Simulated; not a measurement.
# Energy levels of zinc-blende GaN at Γ from an sp³ nearest-neighbour tight-binding model

## Problem

Zinc-blende gallium nitride, the cubic and metastable form of the compound, has a direct gap at Γ, so the levels there set its onset of optical absorption. An sp³ tight-binding model offers these levels from very little: the energies of free atoms, a bond length and two hoppings. Anyone who wants to use such a model for a polar nitride needs to know whether parameters carried over from simpler solids still hold.

Here the s-s hopping is fixed by the free-electron limit. The p-p coupling is taken from carbon in the diamond structure and scaled as $d^{-2}$.

| quantity | symbol | value | unit | origin |
| --- | --- | --- | --- | --- |
| bond length | $d$ | 1.952 | Å | from the cell |
| s level of N | $\varepsilon_s^a$ | −0.6762 | Ha | tabulated LDA level of the free atom (pymatgen's element data) |
| p level of N | $\varepsilon_p^a$ | −0.2663 | Ha | tabulated LDA level of the free atom (pymatgen's element data) |
| s level of Ga | $\varepsilon_s^c$ | −0.328 | Ha | tabulated LDA level of the free atom (pymatgen's element data) |
| p level of Ga | $\varepsilon_p^c$ | −0.1016 | Ha | tabulated LDA level of the free atom (pymatgen's element data) |
| bond length of C | $d_0$ | 1.544 | Å | from the cell |
| separation of the threefold conduction and valence levels at Γ in C | $2E_{xx}^0$ | 5.592 | eV | computed [1] |

[1] Computed: unnamed code, DFT, PBE, plane waves, PAW; PAW set soft_1.

Constants: $\hbar^2/2m_0$ = 3.81 eV Å²; $E_h$ = 27.211 eV.

1. Show why the s and p levels separate at Γ, and find the s-s hopping from the empty lattice.
2. Calculate the separations of the two s-like and the two p-like levels, and the polarity of the valence top.
3. Find the valence width and the position of the s-like conduction level. Compare the width with that of a free-electron gas of the same density.
4. Decide from a density-functional calculation whether better hoppings alone could repair the model.

## Solution

### Two-level problems at Γ

At Γ every cell carries the same phase. An s orbital meets the p orbitals of its four neighbours with direction cosines that add up to zero, so s and p decouple. The s sums on N and Ga are coupled by $4V_{ss}$. Each p direction is coupled only to the same direction on the other atom, by

$$E_{xx}=\tfrac43V_{pp\sigma}+\tfrac83V_{pp\pi}.$$

Orbitals on different atoms are taken as orthogonal, only nearest neighbours count, and the filled Ga 3d shell is left out. Each pair then has levels at its mean energy plus or minus $\sqrt{\delta^2+(\text{coupling})^2}$, where $\delta$ is half the difference of the atomic levels.

For the s-s hopping, the crystal is replaced by an empty lattice with identical sites. The bonding s level is the bottom of the free-electron band, and the antibonding one is assigned to the $\langle111\rangle$ plane waves. With $a=4d/\sqrt3$,

$$8|V_{ss}|=\frac{\hbar^2}{2m_0}\,3\left(\frac{2\pi}{a}\right)^2,\qquad |V_{ss}|=\frac{9\pi^2}{64}\frac{\hbar^2}{m_0d^2}.$$

This gives the $d^{-2}$ law for s-s hopping. For the p-p coupling the same law is an assumption.

### The s-like levels

$$4|V_{ss}|=4\times\frac{9\pi^2}{64}\times\frac{2\times3.810\ \text{eV Å}^2}{(1.952\ \text{Å})^2}=11.10\ \text{eV}$$

$$\delta_s=\frac{-0.3280+0.6762}{2}\times27.211\ \text{eV}=4.737\ \text{eV}$$

$$\Gamma_{1c}-\Gamma_{1v}=2\sqrt{4.737^2+11.10^2}\ \text{eV}=24.14\ \text{eV}$$

The coupling dominates: a change of a tenth in $V_{ss}$ moves this separation by about 2 eV. An error of one per cent in the bond length changes the hopping by only two per cent.

### The p-like levels

In diamond the two atoms are alike, so half the separation of its p-like levels is the coupling itself.

$$E_{xx}=\frac{5.592\ \text{eV}}{2}\left(\frac{1.544}{1.952}\right)^2=1.749\ \text{eV}$$

$$\delta_p=\frac{-0.1016+0.2663}{2}\times27.211\ \text{eV}=2.241\ \text{eV}$$

$$\Gamma_{15c}-\Gamma_{15v}=2\sqrt{2.241^2+1.749^2}\ \text{eV}=5.685\ \text{eV}$$

The polarity of the valence top is

$$\alpha_p=\frac{2.241}{5.685/2}=0.79.$$

The bonding level lies $\sqrt{\delta_p^2+E_{xx}^2}$ below the mean. The rate at which it sinks as $\delta_p$ grows is $\alpha_p$, and this rate equals its weight on N less its weight on Ga. In this model, which has no d orbitals, about nine tenths of the state therefore sits on nitrogen.

### Valence width and the empty levels

The width runs from the bonding s level to the bonding p level. The centres of the p pair and the s pair are separated by

$$\frac{\varepsilon_p^a+\varepsilon_p^c-\varepsilon_s^a-\varepsilon_s^c}{2}=\frac{0.6363}{2}\times27.211\ \text{eV}=8.657\ \text{eV},$$

so that

$$W=\left(8.657-\frac{5.685}{2}+\frac{24.14}{2}\right)\text{eV}=17.88\ \text{eV}.$$

The s-like conduction level lies above the valence top by

$$E_0=\Gamma_{1c}-\Gamma_{15v}=(24.14-17.88)\ \text{eV}=6.260\ \text{eV}.$$

For the free-electron gas, $a=4.508$ Å and the cell volume is $a^3/4=22.90$ Å$^3$. Eight s and p electrons per cell, with the Ga 3d shell not counted, give

$$E_F=3.810\ \text{eV Å}^2\left(\frac{3\pi^2\times8}{22.90\ \text{Å}^3}\right)^{2/3}=18.09\ \text{eV}.$$

Measured from the valence top, the model thus places the bonding s level at −17.88 eV, the antibonding p level at 5.685 eV and the antibonding s level at 6.260 eV. Its lowest empty level at Γ is p-like.

### Comparison with the PBE bands

The reference is a density-functional calculation with the PBE functional, plane waves and PAW, not a measurement. It treats the Ga 3d electrons as valence electrons, and at Γ their levels lie between the bonding s level and the valence top. A threefold 3d level has the same symmetry as the p-like levels and pushes them up. The valence top should move most, being nearer and mostly N 2p. The s-like levels have no 3d partner at Γ. This repulsion is contained in the reference but not in the hand values.

| quantity | by hand | reference | unit | hand value less reference |
| --- | --- | --- | --- | --- |
| separation of the s-like levels, against the Kohn-Sham bands | 24.14 | 17.65 (a) | eV | +6.49 (+37 %) |
| separation of the p-like levels | 5.685 | 10.32 (a) | eV | −4.64 (−45 %) |
| valence width, tight binding | 17.88 | 15.93 (a) | eV | +1.95 (+12.2 %) |
| valence width, free electrons | 18.09 | 15.93 (a) | eV | +2.16 (+13.6 %) |
| s-like conduction level | 6.260 | 1.718 (a) | eV | +4.54 |

(a) Full calculation, as in [1].

The model fails for the empty levels, even in their order: in the reference the s-like level is the lower one by a wide margin. Semilocal functionals place such a level too low, typically by one to two eV in wide-gap semiconductors. Correcting this would reduce the error in $E_0$ but would not remove it. The missing 3d repulsion adds to the same error, because without it the valence top of the model lies too low.

The valence width looks better, yet the free-electron gas does almost as well with no knowledge of the atoms beyond their electron count and spacing. The agreement is therefore weak support for the tight-binding parameters. With a 3d shell in the model it would be poorer still, since a raised valence top makes the width larger.

### Why better hoppings are not enough

The excess in the s separation cannot come from the atomic levels alone. With $\delta_s=0$ the model would still give twice the coupling, about 22 eV, above the reference of 17.65 eV. Within the two-level form, the coupling would have to be about a third smaller. A plausible reason is that the compact N 2s orbital couples to Ga 4s less strongly than the free-electron match supposes.

The deficit in the p separation does not come from the distance law alone. Keeping the full carbon coupling at the longer GaN bond would give only about 7 eV, against 10.32 eV. The missing 3d shell does not explain the deficit either: it should raise the valence top more than the empty p level, which narrows the separation. Since $V_{pp\sigma}$ and $V_{pp\pi}$ have opposite signs, $E_{xx}$ is a difference, and the balance found in carbon need not hold between N 2p and the much wider Ga 4p. That this strengthens the coupling in GaN is a conjecture.

Even two freely chosen hoppings would not reproduce the reference. They change the separations but leave the centres of the pairs 8.657 eV apart. In the reference, the width plus half the p separation less half the s separation puts the centres about 12 eV apart. The missing 3 to 4 eV must come from changed atomic levels or from effects outside this orthogonal minimal basis. The Ga 3d shell is one such effect and has the right sign, since it raises the p pair and leaves the s pair where it is. How much of the difference it accounts for cannot be read from these bands.

### The next calculation

The next step is a tight-binding calculation with hoppings and overlaps computed from actual N and Ga orbitals, including the Ga 3d shell and an excited s orbital on each atom. Solving it with and without the 3d shell would show how far that shell shifts the valence top and the centre of the p pair. The excited orbitals would push the antibonding s level down, lowering $E_0$; they would also lower the bonding s level slightly, which by itself widens the valence band. Overlap would push the antibonding levels up, which helps for p but works against the needed change for s.

Wall times in the study that this comes from, which may hold more runs than are used here (SCF and bands, PBE, 2 atoms, cutoff 420 eV), all on 1 × NVIDIA H100 80GB HBM3 (shared by up to 6 runs) with 3 threads of AMD EPYC 7R13 (Zen 3), shared host:

| formula | k-mesh | wall time |
| --- | --- | --- |
| GaN | 8×8×8 | 6.3 s |
| C | 12×12×12 | 12 s |

[Starting structures of one or more of these runs were taken from the Crystallography Open Database and the Materials Project.]
